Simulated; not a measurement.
# The complex V_S-Sb_Al in SrAl2S4 (Cccm) at charge +3

Wanted: the geometry of V_S-Sb_Al at charge +3 in SrAl2S4 (Cccm), and the states that it brings. We take a cell of 56 host atoms with 1 site emptied and Sb put on another atom's site.

Method: plane-wave PAW DFT, PBEsol; relaxation and single points of a defect supercell at fixed charge in a uniform background.

## 1. Starting point

The cell holds 55 atoms: 8 Sr, 15 Al, 1 Sb and 31 S. Cell: a = 14.695 Å, b = 11.978 Å, c = 11.937 Å, α = 75.8°, β = 52.2°, γ = 52.0°. It derives from SrAl2S4 (space group Cccm). Nearest the centre at fractional (0.400, 0.519, 0.855): Sb14 at 1.12 Å, Al12 at 2.37 Å, S48 at 2.66 Å, S30 at 2.88 Å, S25 at 2.97 Å, Sr6 at 3.27 Å, S49 at 3.46 Å, S32 at 3.62 Å. The cell carries charge +3.

Known beforehand: the electronic dielectric constant, (5.15, 4.65, 4.64), and the static one, (9.32, 8.46, 7.92), computed on the host (DFPT, PBEsol).

The cell's shortest repeat is 11.8 Å.

The run is spin-polarised, with the moment locked to 1 μB.

## 2. Relaxing the atoms, PBEsol

The atoms start from small random displacements. Forces are taken at one point at (¼, ¼, ¼). The cell holds 3 electrons fewer than the neutral one, with a uniform background that keeps it neutral on the whole. The electron count is odd, so at least one spin is unpaired; this run locks the moment at 1 μB.

Input file qp3_M1.relax/input.yaml:

```yaml
crystal:
  lattice:
    - [0.0, 10.36681651, 10.41477529]
    - [5.9170856, 0.0, 10.41477529]
    - [5.9170856, 10.36681651, 0.0]
  atoms:
    - { symbol: Sr, position: [0.375, 0.875, 0.125] }
    - { symbol: Sr, position: [0.375, 0.875, 0.625] }
    - { symbol: Sr, position: [0.875, 0.375, 0.125] }
    - { symbol: Sr, position: [0.875, 0.375, 0.625] }
    - { symbol: Sr, position: [0.125, 0.625, 0.375] }
    - { symbol: Sr, position: [0.125, 0.625, 0.875] }
    - { symbol: Sr, position: [0.625, 0.125, 0.375] }
    - { symbol: Sr, position: [0.625, 0.125, 0.875] }
    - { symbol: Al, position: [0.11860937, 0.88139063, 0.11981371] }
    - { symbol: Al, position: [0.11860937, 0.88139063, 0.61981371] }
    - { symbol: Al, position: [0.61860937, 0.38139063, 0.11981371] }
    - { symbol: Al, position: [0.61860937, 0.38139063, 0.61981371] }
    - { symbol: Al, position: [0.38139063, 0.61860937, 0.38018629] }
    - { symbol: Sb, position: [0.38139063, 0.61860937, 0.88018629] }
    - { symbol: Al, position: [0.88139063, 0.11860937, 0.38018629] }
    - { symbol: Al, position: [0.88139063, 0.11860937, 0.88018629] }
    - { symbol: Al, position: [0.36981371, 0.13018629, 0.36860937] }
    - { symbol: Al, position: [0.36981371, 0.13018629, 0.86860937] }
    - { symbol: Al, position: [0.86981371, 0.63018629, 0.36860937] }
    - { symbol: Al, position: [0.86981371, 0.63018629, 0.86860937] }
    - { symbol: Al, position: [0.13018629, 0.36981371, 0.13139063] }
    - { symbol: Al, position: [0.13018629, 0.36981371, 0.63139063] }
    - { symbol: Al, position: [0.63018629, 0.86981371, 0.13139063] }
    - { symbol: Al, position: [0.63018629, 0.86981371, 0.63139063] }
    - { symbol: S, position: [0.32363617, 0.67636383, 0.09106716] }
    - { symbol: S, position: [0.32363617, 0.67636383, 0.59106716] }
    - { symbol: S, position: [0.82363617, 0.17636383, 0.09106716] }
    - { symbol: S, position: [0.82363617, 0.17636383, 0.59106716] }
    - { symbol: S, position: [0.17636383, 0.82363617, 0.40893284] }
    - { symbol: S, position: [0.17636383, 0.82363617, 0.90893284] }
    - { symbol: S, position: [0.67636383, 0.32363617, 0.40893284] }
    - { symbol: S, position: [0.67636383, 0.32363617, 0.90893284] }
    - { symbol: S, position: [0.34106716, 0.15893284, 0.07363617] }
    - { symbol: S, position: [0.34106716, 0.15893284, 0.57363617] }
    - { symbol: S, position: [0.84106716, 0.65893284, 0.07363617] }
    - { symbol: S, position: [0.84106716, 0.65893284, 0.57363617] }
    - { symbol: S, position: [0.15893284, 0.34106716, 0.42636383] }
    - { symbol: S, position: [0.15893284, 0.34106716, 0.92636383] }
    - { symbol: S, position: [0.65893284, 0.84106716, 0.42636383] }
    - { symbol: S, position: [0.65893284, 0.84106716, 0.92636383] }
    - { symbol: S, position: [0.41743095, 0.91743095, 0.33256905] }
    - { symbol: S, position: [0.41743095, 0.91743095, 0.83256905] }
    - { symbol: S, position: [0.91743095, 0.41743095, 0.33256905] }
    - { symbol: S, position: [0.91743095, 0.41743095, 0.83256905] }
    - { symbol: S, position: [0.08256905, 0.08256905, 0.16743095] }
    - { symbol: S, position: [0.08256905, 0.08256905, 0.66743095] }
    - { symbol: S, position: [0.58256905, 0.58256905, 0.16743095] }
    - { symbol: S, position: [0.58256905, 0.58256905, 0.66743095] }
    - { symbol: S, position: [0.08256905, 0.58256905, 0.16743095] }
    - { symbol: S, position: [0.08256905, 0.58256905, 0.66743095] }
    - { symbol: S, position: [0.58256905, 0.08256905, 0.16743095] }
    - { symbol: S, position: [0.58256905, 0.08256905, 0.66743095] }
    - { symbol: S, position: [0.41743095, 0.41743095, 0.33256905] }
    - { symbol: S, position: [0.91743095, 0.91743095, 0.33256905] }
    - { symbol: S, position: [0.91743095, 0.91743095, 0.83256905] }
  host:
    repeats: [1, 1, 1]
    atoms:
      - { symbol: Sr, position: [0.375, 0.875, 0.125] }
      - { symbol: Sr, position: [0.375, 0.875, 0.625] }
      # ... 54 more atoms of the perfect host
total_charge: 3
basis:
  ecutwfc: 420
  xc_grid: 2
hamiltonian:
  xc: pbesol
kpoints:
  mp_grid: { grid: [1, 1, 1], shift: [0.25, 0.25, 0.25] }
magnetization:
  spin_polarized: true
  initial_magnetization: 1
  spin_locking: { lock_magnetization: hard }
scf:
  occupations: { method: fixed }
  max_iter: 80
output:
  forces: true
  charged_corrections:
    epsilon: [5.15, 4.65, 4.64]
    static_epsilon: [9.32, 8.46, 7.92]
    defect_position: [0.40014, 0.519295, 0.855177]
relax:
  f_tol: 0.03
  max_steps: 80
  random_displacement: { seed: 7956 }
checkpoint:
  write: "../qp3_M1.relax.run"
  compress: false
  write_wavefunctions: true
  write_every: 100000
```

On the command line:

```
> dft run input.yaml --threads 4 --pin off --max-ram 6594MiB --backend cpu --events-out ev --progress --plain --runs-dir out
```

Numbers of over 12 decimals in the logs are rounded to 6 here.

What it wrote:

```text
[... repeated set-up lines and file paths are left out, and long positions are rounded to six places ...]
Engine: dft, aarch64-unknown-linux-gnu
Pseudopotentials: kind: paw
Pseudopotential: Sr, paw, valence charge 10, recommended cutoff 420 eV (normal), Sr.paw
Pseudopotential: Al, paw, valence charge 3, recommended cutoff 420 eV (normal), Al.paw
Pseudopotential: Sb, paw, valence charge 15, recommended cutoff 420 eV (normal), Sb.paw
Pseudopotential: S, paw, valence charge 6, recommended cutoff 420 eV (normal), S.paw
Functional definition: PBEsol
  exchange = pbesol_x
  correlation = pbesol_c
Crystal: 55 atoms, lattice volume = 1277.713 Å³
Basis set: ecut = 420 eV, 24919 PW (Γ), exchange–correlation on 200×162×160 points (8 copies of the dense FFT grid, shifted against one another)
Bands: 217, of which v1, the nominal top of the filled ones, is band 162 counted from 1 (161 counted from 0)
Symmetry: 1 space group operations
k-points: 1
Non-local potential: Sr, projectors of the file, l = 0: 3, l = 1: 2, l = 2: 2
Non-local potential: Al, projectors of the file, l = 0: 2, l = 1: 2, l = 2: 1
Non-local potential: Sb, projectors of the file, l = 0: 2, l = 1: 2, l = 2: 2, l = 3: 2
Non-local potential: S, projectors of the file, l = 0: 2, l = 1: 2, l = 2: 2
PAW form: soft (Blöchl's): semilocal exchange-correlation on the pseudo side does not see the compensation charge
PAW frozen core: Sr, regenerated for the run's functional, and the local potential with it (the file was generated under x = pbe(κ = 0.804, μ = 0.219515), c = pbe(β = 0.066725))
PAW frozen core: Al, regenerated for the run's functional, and the local potential with it (the file was generated under x = pbe(κ = 0.804, μ = 0.219515), c = pbe(β = 0.066725))
PAW frozen core: Sb, regenerated for the run's functional, and the local potential with it (the file was generated under x = pbe(κ = 0.804, μ = 0.219515), c = pbe(β = 0.066725))
PAW frozen core: S, regenerated for the run's functional, and the local potential with it (the file was generated under x = pbe(κ = 0.804, μ = 0.219515), c = pbe(β = 0.066725))
PAW one-centre angular grid: Sr, 110 points (default); XC on 64 Gauss nodes
PAW one-centre angular grid: Al, 110 points (default); XC on 64 Gauss nodes
PAW one-centre angular grid: Sb, 590 points (default); XC on 64 Gauss nodes
PAW one-centre angular grid: S, 110 points (default); XC on 64 Gauss nodes
Initial density: superposition of atomic densities (chi_scale 0.1, normalization cell, long waves kept (reshape's long-wave potential 0.09 eV rms))
Starting moments: Σ|m| = 1 μB on 55 of 55 sites
Initial wavefunctions: pseudopotential atomic-orbital guess
Functional: x = pbesol(κ = 0.804, μ = 0.123457), c = pbesol(β = 0.046)
SCF iter   1: F=—  HF=-69752.267964 eV  |F-HF|=—  |Δ(HF+E_count)|=         —  Δρ=2.08e-2 (↑2.00e-2 ↓2.08e-2)  dr2=4.11e1  dr2_m=5.02e-2  M=1.000 μB ∫|m|=1.016 μB  β_m=0.30  ethr=3.10e-3  ⟨swp⟩=8.0  Hψ=2012  notcnv=0  defer=106
preconditioner: auto → Resta (q_TF=auto, 2.169 Å⁻¹)  ε∞=3.9  [insulator: Δε(μ)=0.506 eV  Ē_g=9.581 eV  n_scr=192 (ndim 8)  ℏωp=16.4 eV  f_vac=0.001  ε∞_Penn≈3.9]
spin=Collinear: Resta preconditioning applied to the charge; magnetization (m = ρ↑ − ρ↓) channel mixes plain (no charge-response kernel on spin).
SCF iter   2: F=—  HF=-69744.347009 eV  |F-HF|=—  |Δ(HF+E_count)|=    7.92e0  Δρ=1.42e-2 (↑1.41e-2 ↓1.42e-2)  dr2=1.90e1  dr2_m=9.34e-3  M=1.000 μB ∫|m|=1.017 μB  β_m=0.60  ethr=3.10e-3  ⟨swp⟩=5.0  Hψ=803  notcnv=0  defer=107
SCF iter   3: F=—  HF=-69737.505692 eV  |F-HF|=—  |Δ(HF+E_count)|=    6.84e0  Δρ=5.71e-3 (↑3.57e-3 ↓5.71e-3)  dr2=2.32e0  dr2_m=4.92e-2  M=1.000 μB ∫|m|=1.133 μB  β_m=0.60  ethr=3.10e-3  ⟨swp⟩=4.0  Hψ=798  notcnv=0  defer=107
SCF iter   4: F=—  HF=-69737.145456 eV  |F-HF|=—  |Δ(HF+E_count)|=   3.60e-1  Δρ=2.75e-3 (↑1.82e-3 ↓2.75e-3)  dr2=4.67e-1  dr2_m=9.82e-3  M=1.000 μB ∫|m|=1.104 μB  β_m=0.62  ethr=7.18e-4  ⟨swp⟩=4.0  Hψ=549  notcnv=0  defer=107
SCF iter   5: F=—  HF=-69737.164119 eV  |F-HF|=—  |Δ(HF+E_count)|=   1.87e-2  Δρ=3.08e-3 (↑9.48e-4 ↓3.08e-3)  dr2=4.61e-1  dr2_m=2.41e-2  M=1.000 μB ∫|m|=1.124 μB  β_m=0.63  ethr=1.45e-4  ⟨swp⟩=3.0  Hψ=649  notcnv=0  defer=107
SCF iter   6: F=—  HF=-69737.146216 eV  |F-HF|=—  |Δ(HF+E_count)|=   1.79e-2  Δρ=1.48e-3 (↑3.62e-4 ↓1.48e-3)  dr2=9.51e-2  dr2_m=5.95e-3  M=1.000 μB ∫|m|=1.088 μB  β_m=0.63  ethr=1.43e-4  ⟨swp⟩=2.0  Hψ=339  notcnv=0  defer=107
SCF iter   7: F=—  HF=-69737.152977 eV  |F-HF|=—  |Δ(HF+E_count)|=   6.76e-3  Δρ=5.42e-4 (↑1.83e-4 ↓5.42e-4)  dr2=8.63e-3  dr2_m=8.41e-4  M=1.000 μB ∫|m|=1.082 μB  β_m=0.81  ethr=2.94e-5  ⟨swp⟩=2.0  Hψ=338  notcnv=0  defer=107
SCF iter   8: F=—  HF=-69737.160214 eV  |F-HF|=—  |Δ(HF+E_count)|=   7.24e-3  Δρ=4.97e-4 (↑1.41e-4 ↓4.97e-4)  dr2=1.23e-2  dr2_m=6.03e-4  M=1.000 μB ∫|m|=1.086 μB  β_m=0.81  ethr=2.67e-6  ⟨swp⟩=2.0  Hψ=626  notcnv=0  defer=107
SCF iter   9: F=—  HF=-69737.161660 eV  |F-HF|=—  |Δ(HF+E_count)|=   1.45e-3  Δρ=1.48e-4 (↑6.83e-5 ↓1.48e-4)  dr2=1.08e-3  dr2_m=4.92e-5  M=1.000 μB ∫|m|=1.087 μB  β_m=0.84  ethr=2.67e-6  ⟨swp⟩=2.0  Hψ=339  notcnv=0  defer=107
SCF iter  10: F=—  HF=-69737.162119 eV  |F-HF|=—  |Δ(HF+E_count)|=   4.59e-4  Δρ=1.43e-4 (↑3.74e-5 ↓1.43e-4)  dr2=5.32e-4  dr2_m=5.39e-5  M=1.000 μB ∫|m|=1.086 μB  β_m=0.78  ethr=3.33e-7  ⟨swp⟩=2.0  Hψ=461  notcnv=0  defer=107
SCF iter  11: F=—  HF=-69737.162291 eV  |F-HF|=—  |Δ(HF+E_count)|=   1.72e-4  Δρ=2.37e-4 (↑2.42e-5 ↓2.37e-4)  dr2=2.37e-3  dr2_m=1.63e-4  M=1.000 μB ∫|m|=1.086 μB  β_m=0.83  ethr=1.65e-7  ⟨swp⟩=2.5  Hψ=534  notcnv=0  defer=107  recentre
SCF iter  12: F=—  HF=-69737.162288 eV  |F-HF|=—  |Δ(HF+E_count)|=   3.72e-6  Δρ=6.76e-5 (↑1.48e-5 ↓6.76e-5)  dr2=1.35e-4  dr2_m=1.19e-5  M=1.000 μB ∫|m|=1.086 μB  β_m=0.71  ethr=1.65e-7  ⟨swp⟩=2.0  Hψ=450  notcnv=0  defer=107
SCF iter  13: F=—  HF=-69737.162302 eV  |F-HF|=—  |Δ(HF+E_count)|=   1.42e-5  Δρ=5.16e-5 (↑3.68e-6 ↓5.16e-5)  dr2=1.15e-4  dr2_m=7.88e-6  M=1.000 μB ∫|m|=1.085 μB  β_m=0.82  ethr=4.19e-8  ⟨swp⟩=2.0  Hψ=509  notcnv=0  defer=107
SCF iter  14: F=—  HF=-69737.162301 eV  |F-HF|=—  |Δ(HF+E_count)|=   5.66e-7  Δρ=8.56e-6 (↑2.08e-6 ↓8.56e-6)  dr2=3.66e-6  dr2_m=2.07e-7  M=1.000 μB ∫|m|=1.085 μB  β_m=0.70  ethr=6.97e-9  ⟨swp⟩=2.0  Hψ=1073  notcnv=0
SCF iter  15: F=-69737.162301 eV  HF=-69737.162301 eV  |F-HF|=1.89e-7  |Δ(HF+E_count)|=   6.88e-8  Δρ=2.72e-6 (↑7.69e-7 ↓2.72e-6)  dr2=3.01e-7  dr2_m=2.21e-8  M=1.000 μB ∫|m|=1.085 μB  ethr=1.13e-9  ⟨swp⟩=2.5  Hψ=750  notcnv=0
SCF 1 converged in 15 iterations: F = -69737.162301 eV  dr2 = 3.01e-7
[...]
relax step   6: F+E_penalty+E_count = -69740.09388002 eV  Δ(F+E_penalty+E_count) = -9.939e-2 eV  max|allowed force component| = 3.407e-1 eV/Å  Δτ_max = 0.1906 Å  (7 SCF iters, dr2 threshold 7.71e-5 eV, accepted)
relax step   7: F+E_penalty+E_count = -69740.19251121 eV  Δ(F+E_penalty+E_count) = -9.863e-2 eV  max|allowed force component| = 2.904e-1 eV/Å  Δτ_max = 0.1951 Å  (7 SCF iters, dr2 threshold 5.76e-5 eV, accepted)
relax step   8: F+E_penalty+E_count = -69740.26070492 eV  Δ(F+E_penalty+E_count) = -6.819e-2 eV  max|allowed force component| = 1.145e-1 eV/Å  Δτ_max = 0.1938 Å  (7 SCF iters, dr2 threshold 6.13e-5 eV, accepted)
relax step   9: F+E_penalty+E_count = -69740.14077873 eV  Δ(F+E_penalty+E_count) = +1.199e-1 eV  max|allowed force component| = 3.158e-1 eV/Å  Δτ_max = 0.1962 Å  (10 SCF iters, dr2 threshold 2.04e-6 eV, rejected (line search))
relax step  10: F+E_penalty+E_count = -69740.26490785 eV  Δ(F+E_penalty+E_count) = -4.203e-3 eV  max|allowed force component| = 1.385e-1 eV/Å  Δτ_max = 0.0665 Å  (11 SCF iters, accepted)
relax step  11: F+E_penalty+E_count = -69740.27139821 eV  Δ(F+E_penalty+E_count) = -6.490e-3 eV  max|allowed force component| = 2.815e-2 eV/Å  Δτ_max = 0.0289 Å  (7 SCF iters, dr2 threshold 2.98e-6 eV, accepted)
iter 1 solved again at ethr=7.85e-11 eV; its pass at ethr=3.10e-3 eV (dr2=2.54e-7 eV) is discarded
SCF iter   1: F=—  HF=-69740.271398 eV  |F-HF|=—  |Δ(HF+E_count)|=         —  Δρ=1.97e-6 (↑1.51e-6 ↓1.97e-6)  dr2=2.54e-7  dr2_m=4.04e-9  M=1.000 μB ∫|m|=1.088 μB  β_m=0.30  ethr=7.85e-11  ⟨swp⟩=1.0  Hψ=1000  notcnv=0  defer=102
SCF iter   2: F=—  HF=-69740.271398 eV  |F-HF|=—  |Δ(HF+E_count)|=   6.94e-8  Δρ=1.23e-6 (↑1.15e-6 ↓1.23e-6)  dr2=1.19e-7  dr2_m=7.32e-10  M=1.000 μB ∫|m|=1.088 μB  β_m=0.56  ethr=7.85e-11  ⟨swp⟩=1.0  Hψ=332  notcnv=0  defer=102
iter 3 did not close the SCF: its close was put off for a magnetic moment that had not settled (scf_convergence_deferred on its scf_iter line)
SCF iter   3: F=-69740.271398 eV  HF=-69740.271398 eV  |F-HF|=3.64e-10  |Δ(HF+E_count)|=   1.44e-7  Δρ=1.21e-6 (↑5.07e-7 ↓1.21e-6)  dr2=8.58e-8  dr2_m=3.32e-9  M=1.000 μB ∫|m|=1.088 μB  β_m=0.57  ethr=3.10e-11  ⟨swp⟩=3.0  Hψ=1062  notcnv=0
iter 4 did not close the SCF: its close was put off for a magnetic moment that had not settled (scf_convergence_deferred on its scf_iter line)
SCF iter   4: F=-69740.271398 eV  HF=-69740.271398 eV  |F-HF|=4.64e-8  |Δ(HF+E_count)|=   4.35e-8  Δρ=1.21e-6 (↑2.51e-7 ↓1.21e-6)  dr2=7.79e-8  dr2_m=3.78e-9  M=1.000 μB ∫|m|=1.088 μB  β_m=0.46  ethr=2.66e-11  ⟨swp⟩=2.0  Hψ=1041  notcnv=0
SCF iter   5: F=-69740.271398 eV  HF=-69740.271398 eV  |F-HF|=2.43e-9  |Δ(HF+E_count)|=   9.42e-9  Δρ=1.74e-7 (↑1.27e-7 ↓1.74e-7)  dr2=2.13e-9  dr2_m=4.20e-11  M=1.000 μB ∫|m|=1.088 μB  ethr=2.41e-11  ⟨swp⟩=2.0  Hψ=961  notcnv=0
SCF 12 converged in 5 iterations: F = -69740.271398 eV  dr2 = 2.13e-9
relax step  12: F+E_penalty+E_count = -69740.27139832 eV  Δ(F+E_penalty+E_count) = -1.097e-7 eV  max|allowed force component| = 2.814e-2 eV/Å  Δτ_max = 0.0000 Å  (5 SCF iters, accepted)
NSCF: frozen V_eff on 1 k-points
the band table was solved once a step of the walk had ended and its energy, with any forces and stress, was formed, with the checks that follow a solve (2399 applications of the Hamiltonian). They found nothing against the state; [...]
SCF converged after 5 iterations
Magnetization: 1.0000 μB (162.0000 up, 161.0000 down)
Absolute magnetization: 1.0859 μB (∫|ρ↑−ρ↓|, with the PAW one-centre terms)
Spin contamination: 0.0004 ħ² per cell (⟨S²⟩ above its minimum at these occupations)
Per-site moments (μB) at R_I (Å): [(0.000764442, 1.247125), (0.000752158, 1.266151), (0.000830045, 1.236562), [... 52 left out ...]
Free energy (F): -69740.271398 eV
Harris-Foulkes:  -69740.271398 eV  (|F-HF|=2.43e-9)
Internal energy: -69740.271398 eV  (E = F + TS)
E sigma→0 (E₀):  -69740.271398 eV
Fermi energy:    4.348634 (↑ 4.316455, ↓ 4.348634) eV
--- Per-component energies (eV) ---
  E_band       = -1230.267475
  E_kinetic    = 5819.552045
  E_local      = -12508.221407  (includes V_loc(G=0)·N_el)
  E_nonlocal   = 3023.805780
  E_hartree    = 3997.272697
  E_xc         = -5073.008945
  E_vxc        = -4523.561027  (∫ρ·V_xc dr)
  E_paw        = -50586.514576  (= ΣΔE_a)
  E_vpaw       = -1036.388615  (= ΣTr[D̂ρ^β])
  E_aug_tail   = -0.000001  (compensation charges beyond the density's cutoff)
  E_ewald      = -14416.771142
  E_core_change = 3.614150  (= ΣΔE_core)
  E_smearing   = -0.000000  (= −TS)
  E_closure    = -0.000000  (closes the sum)
  E_deformation_potential = 36.785026  (in the stress; not in F)
  Σ components = -69740.271398   (vs F -69740.271398, Δ=0.00e0)
--- Forces (eV/Å), atoms counted from 1 ---
  atom   1  Sr    -0.00250293     0.00216132    -0.00081216
  atom   2  Sr     0.00370533     0.00509900     0.00302421
  [... 3 atoms left out ...]
  atom   6  Sr    -0.00085760     0.00296299     0.00853982
  [... 1 atom left out ...]
  atom   8  Sr    -0.00825974    -0.00256526    -0.00764002
  [... 3 atoms left out ...]
  atom  12  Al    -0.00357149     0.00590080     0.01685205
  [... 1 atom left out ...]
  atom  14  Sb     0.01556665    -0.02396228     0.01439081
  [... 10 atoms left out ...]
  atom  25  S      0.00971279     0.00090102    -0.00165929
  atom  26  S     -0.02058807    -0.00420478    -0.00815948
  [... 3 atoms left out ...]
  atom  30  S     -0.00782808     0.00416792    -0.00799976
  [... 1 atom left out ...]
  atom  32  S     -0.00876642     0.00737915     0.00444028
  [... 15 atoms left out ...]
  atom  48  S     -0.01427982     0.00432611    -0.01477740
  atom  49  S      0.00366084     0.00989424     0.00014562
  [... 6 atoms left out ...]
  max |Σ_I F_I| component: 1.95e-5 eV/Å
--- Charged-cell corrections in eV (Makov–Payne, q = +3.000 e, ε = [9.320, 8.460, 7.920]) ---
  F (periodic)     = -69740.271398  (uncorrected; the corrections below are reported, never added to it)
  E_corr1          = +2.008971  (monopole, q²α_M/2ε̄L, of the cell on which ε is isotropic)
  F Makov-Payne    = -69738.262427  (F + E_corr1; no measured alignment; for a localised charge, not one spread in a band: unchecked)
  no potential alignment in this run, which stands beside a crystal: run the host's input off dft write-host-input, and read the two finished runs by dft place-levels (neither reads a slab, a wire or a sheet, whose cell leaves a vacuum)
--- Band table (eV) ---
  k-point 0 ↑: bands = ["-29.1538", "-29.0862", "-28.9331", "-28.9301", [... 209 left out ...] "10.6368", "10.6737", "10.7254", "10.7577"]
  k-point 0 ↓: bands = ["-29.1533", "-29.0857", "-28.9324", "-28.9298", [... 209 left out ...] "10.6448", "10.6817", "10.7319", "10.7658"]
--- Relaxed structure (12 steps of the walk, 11 accepted, 0 SCFs on fresh bases) ---
  F+E_penalty+E_count = -69740.27139832 eV   max|allowed force component| = 2.814e-2 eV/Å
  atoms:
    - { symbol: Sr, position: [0.371649, 0.880175, 0.127222] }
    - { symbol: Sr, position: [0.368646, 0.882128, 0.628289] }
    [... 3 atoms left out ...]
    - { symbol: Sr, position: [0.099143, 0.641663, 0.886144] }
    [... 1 atom left out ...]
    - { symbol: Sr, position: [0.634543, 0.113727, 0.866065] }
    [... 3 atoms left out ...]
    - { symbol: Al, position: [0.715105, 0.395533, 0.519302] }
    [... 1 atom left out ...]
    - { symbol: Sb, position: [0.388802, 0.570331, 0.884368] }
    [... 10 atoms left out ...]
    - { symbol: S, position: [0.323306, 0.674854, 0.094677] }
    - { symbol: S, position: [0.320839, 0.676035, 0.595993] }
    [... 3 atoms left out ...]
    - { symbol: S, position: [0.178452, 0.812832, 0.911054] }
    [... 1 atom left out ...]
    - { symbol: S, position: [0.664918, 0.327780, 0.912009] }
    [... 15 atoms left out ...]
    - { symbol: S, position: [0.577022, 0.595732, 0.678344] }
    - { symbol: S, position: [0.081467, 0.578235, 0.169454] }
    [... 6 atoms left out ...]
```

Run time: 4.8 min. Hardware: 4 threads of Arm Neoverse V2, shared host; peak memory 3.1 GiB.

Step by step:

| step | energy less that of the first step (eV) | largest force component (eV/Å) |
| --- | --- | --- |
| 1 | 0.0000 | 4.0185 |
| 2 | -1.8294 | 1.0741 |
| 3 | -2.5078 | 0.7913 |
| 4 | -2.7111 | 0.5594 |
| 5 | -2.8322 | 0.3940 |
| 6 | -2.9316 | 0.3407 |
| 7 | -3.0302 | 0.2904 |
| 8 | -3.0984 | 0.1145 |
| 9 | -2.9785 | 0.3158 |
| 10 | -3.1026 | 0.1385 |
| 11 | -3.1091 | 0.0282 |
| 12 | -3.1091 | 0.0281 |

Relaxation step 9 was tried and not accepted.

The atoms that moved most (Å, from the sites as typed, ahead of the random displacement, the mean shift of all atoms taken out):

| atom | dx | dy | dz | length |
| --- | --- | --- | --- | --- |
| Al12 | -0.514 | -0.031 | 1.146 | 1.256 |
| Sb14 | -0.264 | 0.130 | -0.432 | 0.523 |
| Sr6 | 0.161 | -0.142 | -0.102 | 0.238 |
| Sr4 | 0.083 | 0.159 | 0.055 | 0.188 |
| S48 | 0.139 | 0.066 | 0.073 | 0.170 |
| S28 | -0.001 | -0.028 | 0.163 | 0.165 |
| S43 | 0.144 | -0.034 | -0.049 | 0.156 |
| Sr3 | -0.135 | -0.064 | -0.037 | 0.154 |

The largest force component ends at 0.0281 eV/Å, within the tolerance of 0.03 eV/Å. The energy fell by 3.11 eV, counted from the randomly displaced start.

The atoms nearest to the centre after the run:

| atom | distance (Å) |
| --- | --- |
| Sb14 | 0.656 |
| S48 | 2.704 |
| S30 | 2.791 |
| S25 | 2.997 |
| Al12 | 3.378 |
| Sr6 | 3.481 |
| S49 | 3.492 |
| S32 | 3.512 |

(Continued in part 2 of 2.)

[Logs are printed without paths, hosts, clocks, repeated set-up lines and the standing remarks that a program may print on its own settings, such as how far it seeks lower states.]

[Hosts, paths, dates, database ids (printed as entryN), source tags and the programs' standing remarks are cut or masked in the printed files.]

[A defect's name tells the site on which it was built; relaxed atoms can leave that site.]

[For some hosts the program warned that the k-mesh of the response run may be too coarse for force constants and the static dielectric constant; such warnings are not shown here.]
